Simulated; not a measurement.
# B_N in AlN (F-43m), charge −2, part 2 of 2

Wanted: the geometry of B_N at charge −2 in AlN (F-43m), and the states that it brings. We take a cell of 54 host atoms with 1 N taken out and 1 B put in.

Plane-wave PAW DFT, r2SCAN; relaxation and single points of a defect supercell at fixed charge in a uniform background.

So far: The starting structure; Relaxation, r2SCAN.

### 3. Levels and charges at this geometry

Level of this step: plane-wave PAW DFT, r2SCAN; single point of a charged defect supercell on the structure relaxed with r2SCAN; PAW set soft_1.

The relaxed structure is kept and the sampling changed to a 2×2×2 shifted mesh. This run also reports how far each state near the gap is spread.

The sampling is now a 2×2×2 shifted mesh.

File qm2.point/input.yaml:

```yaml
crystal:
  checkpoint: "../qm2.relax.run"
  host: checkpoint
total_charge: -2
basis:
  ecutwfc: 500
  xc_grid: 2
hamiltonian:
  xc: r2scan
  pseudopotentials: { kind: paw, paw: { folder: soft_1 } }
kpoints:
  mp_grid: { grid: [2, 2, 2], shift: [0.5, 0.5, 0.5] }
scf:
  occupations: { method: fermi_dirac, width: 0.01 }
  max_iter: 80
output:
  forces: true
  eigenvalues: true
  charged_corrections:
    epsilon: 4.64
    static_epsilon: 8.51
    defect_position: [0.416667, 0.416667, 0.416667]
  eigenstates: { localisation: true }
  populations: true
checkpoint:
  read: "../qm2.relax.run"
  write: "../qm2.point.run"
  compress: false
  write_wavefunctions: false
  write_every: 100000
```

Command:

```bash
dft run input.yaml --threads 4 --pin off --max-ram 7536MiB --backend cpu --events-out ev --progress --plain --runs-dir out
```

Numbers of over 12 decimals in the logs are rounded to 6 here.

The log of the run:

```text
[...]
crystal.checkpoint: the structure is that of <dir>, a `relax` run, at its step 6: its result, under r2scan at a charge of -2 e; 54 atoms read, 0 with a starting moment; crystal.structure_sha256 for this input is
[...]
Crystal: 54 atoms, lattice volume = 563.102 Å³
Basis set: ecut = 500 eV, 14331 PW (Γ), exchange–correlation on 144×144×144 points (8 copies of the dense FFT grid, shifted against one another)
Bands: 162, of which v1, the nominal top of the filled ones, is band 108 counted from 1 (107 counted from 0)
Symmetry: 1 space group operations
[...]
k-points: 4 of 8 (time reversal used)
[...]
Stability of the state it starts from, as read at its close in the unpolarized treatment: not read negative (Ritz values of 1 − χ₀K, real part plus size of imaginary part, from 0.96 to 1.7, by its mixing steps under no symmetry)
[...]
SCF iter   7: F=-24813.696941 eV  HF=-24813.696941 eV  |F-HF|=3.79e-9  |Δ(HF+E_count)|=   1.34e-7  Δρ=2.62e-6  dr2=2.47e-8  dr2_τ=2.68e-9  ethr=4.63e-11  ⟨swp⟩=13.8  Hψ=4128  notcnv=0
SCF 1 converged in 7 iterations: F = -24813.696941 eV  dr2 = 2.47e-8
[...]
SCF converged after 7 iterations
Free energy (F): -24813.696941 eV
[...]
Internal energy: -24813.696941 eV  (E = F + TS)
E sigma→0 (E₀):  -24813.696941 eV
Fermi energy:    10.113742 eV
[...]
--- Forces (eV/Å), atoms counted from 1 ---
  atom   1  Al     0.04464332     0.04275421     0.04164575
  atom   2  N     -0.02860206    -0.02420516    -0.03104432
  [... 21 atoms left out ...]
  atom  24  N     -0.08194592    -0.08308530    -0.00515148
  [... 2 atoms left out ...]
  atom  27  Al    -0.00375114    -0.00298721    -0.00465044
  atom  28  B     -0.05580303    -0.06001233    -0.05883543
  atom  29  Al     0.07021906     0.06975344     0.02673805
  atom  30  N     -0.03702999    -0.03214735    -0.03261815
  [... 2 atoms left out ...]
  atom  33  Al     0.07465923     0.03037101     0.07303274
  atom  34  N     -0.03891630    -0.03294290    -0.03983031
  [... 5 atoms left out ...]
  atom  40  N     -0.00591826    -0.08418310    -0.08002214
  [... 4 atoms left out ...]
  atom  45  Al     0.02409658     0.06870363     0.07203287
  atom  46  N     -0.03506357    -0.03191547    -0.03645814
  [... 8 atoms left out ...]
  max |Σ_I F_I| component: 7.51e-3 eV/Å
--- Charged-cell corrections in eV (Makov–Payne, q = -2.000 e, ε = 4.640 of the electrons, 8.510 with the ions) ---
[...]
E_corr1          = +2.170906  (monopole, q²α_M/2εL)
  F Makov-Payne    = n/a  (the rows are of the electrons' constant alone; dft place-levels tells what screens the charge)
[...]
--- Band table (eV) ---
[...]
[... further k-points left out ...]
--- Löwdin populations: 54 sites ---
  site symbol       q [e]
     0     Al      1.9065
     1      N      6.0668
  [... 21 atoms left out ...]
    23      N      6.0693
  [... 2 atoms left out ...]
    26     Al      2.0459
    27      B      4.4980
    28     Al      2.0447
    29      N      6.0690
  [... 2 atoms left out ...]
    32     Al      2.0447
    33      N      6.0689
  [... 5 atoms left out ...]
    39      N      6.0693
  [... 4 atoms left out ...]
    44     Al      2.0448
    45      N      6.0690
  [... 8 atoms left out ...]
  spilling = 0.008228 (of n_electrons = 216.000000)
```

Run time: 49 s. Hardware: 4 threads of Arm Neoverse V1, shared host; peak memory 2.5 GiB; 3 min of CPU time.

In the SCF lines HF is the Harris–Foulkes energy and dr2 the Hartree energy of the density residual, in eV; the loop may stop once dr2 is under the threshold and the program's other checks hold. Hψ counts applications of the Hamiltonian.

Under r2SCAN at a 2×2×2 shifted mesh the largest force component on this structure is 0.09 eV/Å.

States next to the filling edge at the first k-point, on the run's own zero (eigenstates.tsv). The participation number counts the atoms that a state is spread over, of 54; bands count from 0.

| spin | band | energy (eV) | occupation | participation | largest share on | share |
| --- | --- | --- | --- | --- | --- | --- |
| both | 102 | 6.348 | 2.00 | 19.8 | N54 | 0.12 |
| both | 103 | 6.478 | 2.00 | 25.1 | N36 | 0.07 |
| both | 104 | 6.478 | 2.00 | 25.1 | N48 | 0.07 |
| both | 105 | 9.030 | 2.00 | 5.1 | B28 | 0.40 |
| both | 106 | 9.255 | 2.00 | 5.0 | B28 | 0.41 |
| both | 107 | 9.256 | 2.00 | 5.0 | B28 | 0.41 |
| both | 108 | 11.688 | 0.00 | 49.2 | Al53 | 0.03 |
| both | 109 | 11.725 | 0.00 | 50.0 | Al41 | 0.03 |
| both | 110 | 11.725 | 0.00 | 50.0 | Al49 | 0.03 |
| both | 111 | 12.145 | 0.00 | 48.0 | Al1 | 0.03 |
| both | 112 | 12.517 | 0.00 | 43.4 | Al5 | 0.04 |

Under r2SCAN at the first k-point of a 2×2×2 shifted mesh, the highest filled state is spread over 5 of 54 atoms, and the lowest empty one, 2.43 eV above it, is spread over 49 of 54 atoms.

Löwdin populations of the atoms near the centre, and their excess over far atoms of the same element, which can also hold differences between inequivalent host sites (the log counts sites from 0):

| atom | distance from the centre (Å) | electrons | excess |
| --- | --- | --- | --- |
| B28 | 0.00 | 4.498 | - |
| Al45 | 1.90 | 2.045 | 0.135 |
| Al29 | 1.91 | 2.045 | 0.135 |
| Al27 | 1.91 | 2.046 | 0.136 |
| Al33 | 1.91 | 2.045 | 0.135 |
| N46 | 3.14 | 6.069 | 0.007 |
| N30 | 3.14 | 6.069 | 0.007 |
| N40 | 3.14 | 6.069 | 0.007 |

From the caveats of place-levels on the r2SCAN run of this state at a 2×2×2 shifted mesh, each cut to its opening words:

- charge −2: it parts from the run that its charge is read beside by 2 carriers, of which the mean alone is read, by its potential at epsilon 4.64, taken for that of held [...]
- charge −2: its alignment with the host at atomic sites is doubtful: the mean over the far sites moves by +0.3349 eV from their farther parts to their nearer, more than [...]

### 4. Summary of results

| Quantity | Value |
| --- | --- |
| charge | −2 |
| total moment | none, the run has no spin polarisation |
| energy gained in the first finished relaxation of this state as set up | 2.03 eV, from the randomly displaced start |
| largest displacement from the ideal sites | 0.06 Å |
| neighbours of B28 | Al 1.91, Al 1.91, Al 1.91, Al 1.91, N 3.14, N 3.14, N 3.14, N 3.15, N 3.15, N 3.15, N 3.15, N 3.15, N 3.15, N 3.15 Å |
| correction by place-levels, image charge and alignment (r2SCAN) | 1.12 eV |
| move of B28 off its site | 0.01 Å |
| highest filled state at the first k-point | spread over 5 of 54 atoms |
| lowest empty state at the first k-point | 2.43 eV above it, spread over 49 of 54 atoms |

In words: At charge −2 the cell relaxes by 2.03 eV from its start (a figure that depends in part on that start) in its first finished relaxation; after the last one (r2SCAN) atoms stand up to 0.06 Å from the ideal sites; at the first k-point the highest filled state is spread over 5 of 54 atoms and the lowest empty one lies 2.43 eV above it. place-levels (r2SCAN) holds charge −2 at 0 μB, and puts (−1/−2) at 3.52 eV above the valence top, with a gap of 3.92 eV. The energy fell by 2.031 eV from the randomly displaced start; against the sites as typed, N24 ends farthest off, by 0.06 Å, once the mean shift is taken out. Against a neutral run at the same places, place-levels reads the difference in charge as narrow (1.00 Å where it is widest against the cell, wide from 1.31 Å); the carrier so read can be that of either run. Limits: r2SCAN makes the gap too small and tends to spread out bound carriers.

[Logs are printed without paths, hosts, clocks, repeated set-up lines and the standing remarks that a program may print on its own settings, such as how far it seeks lower states.]

[Hosts, paths, dates, database ids (printed as entryN), source tags and the programs' standing remarks are cut or masked in the printed files.]

[A defect's name tells the site on which it was built; relaxed atoms can leave that site.]

[For some hosts the program warned that the k-mesh of the response run may be too coarse for force constants and the static dielectric constant; such warnings are not shown here.]
